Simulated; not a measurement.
In doubt: masses and optical values from hybrid runs of this build are listed as unsure (in some of the runs), which bears on the screening that GW takes from such a start; one-shot GW on d or f shells is unsure (in some of the runs), so the values of those runs are not to be relied on.

Consider NaFeN (P6_3mc).

It takes space group P6_3mc (No. 186, hexagonal). The conventional cell has a = 2.979 Å, b = 2.979 Å, c = 9.678 Å, α = 90.00°, β = 90.00°, γ = 120.00°. Nearest to Na lie 4 N at 2.55 to 2.95 Å and 3 Fe at 2.91 Å and 6 Na at 2.98 Å. Nearest to Fe lie 3 N at 1.78 Å. Nearest to N lie 3 Fe at 1.78 Å and 4 Na at 2.55 to 2.95 Å. Farther neighbours and most contacts between anions are not listed.

```yaml
crystal:
  lattice:
    - [2.97920, 0.00000, 0.00000]
    - [-1.48960, 2.58006, 0.00000]
    - [0.00000, 0.00000, 9.67759]
  atoms:
    - { symbol: Na, position: [0.66667, 0.33333, 0.76069] }
    - { symbol: Na, position: [0.33333, 0.66667, 0.26069] }
    - { symbol: Fe, position: [0.00000, 0.00000, 0.51817] }
    - { symbol: Fe, position: [0.00000, 0.00000, 0.01817] }
    - { symbol: N, position: [0.33333, 0.66667, 0.56578] }
    - { symbol: N, position: [0.66667, 0.33333, 0.06578] }
```

The cell and positions are those that the Materials Project relaxed with its own functionals (PBE, PBE+U or r2SCAN), kept fixed.

Gaps computed with an electronic-structure code without a self-energy: HSE06 1.19 eV, r2SCAN 0.54 eV and PBE0 1.86 eV.

**Question.** What gap should G0W0 on HSE06 give (6×6×2 mesh, 589 empty bands, screening to 230 eV, PAW set soft_1 files)?

About 1.06 eV: on its mesh the run moves the gap from 1.19 eV by −0.13 eV. Among the scalar-relativistic levels given, HSE06 is nearest (+0.13 eV). Bands and cutoff are finite, so the gap is not at the basis limit. The miss can reach some tenths of an eV and take either sign; the mesh is an error of its own. The runs have no spin polarisation. For a closed low-spin shell that is the natural state; where a d or f shell is open it is a constraint, and the gap is then not the crystal's own. With d states at the gap, one-shot GW leans hard on its start.

Wall times in the study that this comes from, which may hold more runs than are used here (NaFeN, 6 atoms), all on 1 × NVIDIA H100 80GB HBM3 (shared by up to 6 runs) with 3 threads of AMD EPYC 7R13 (Zen 3), shared host:

| run | level | k-mesh | cutoff | empty bands | screening cutoff | frequencies | wall time |
| --- | --- | --- | --- | --- | --- | --- | --- |
| SCF and bands | HSE06 | 6×6×2 | 420 eV | – | – | – | 31 s |
| SCF and bands | r2SCAN | 12×12×4 | 500 eV | – | – | – | 6.6 s |
| G0W0 | HSE06 | 6×6×2 | 420 eV | 589 | 230 eV | contour deformation | 91 s |
| SCF and bands | PBE0 | 6×6×2 | 420 eV | – | – | – | 26 s |

[Paths, hosts, dates, memory and timing lines, banners, echoed tables and standing remarks are left out of the program output.]

[Logs are printed without paths, hosts, clocks, repeated set-up lines and the standing remarks that a program may print on its own settings, such as how far it seeks lower states.]

[Runs of the session that timed out or met a known fault of the program may be left out.]

[Cells called generated may have been cut or substituted from an entry of the Crystallography Open Database or the Materials Project.]

[Hosts, paths, dates, database ids (printed as entryN), source tags and the programs' standing remarks are cut or masked in the printed files.]
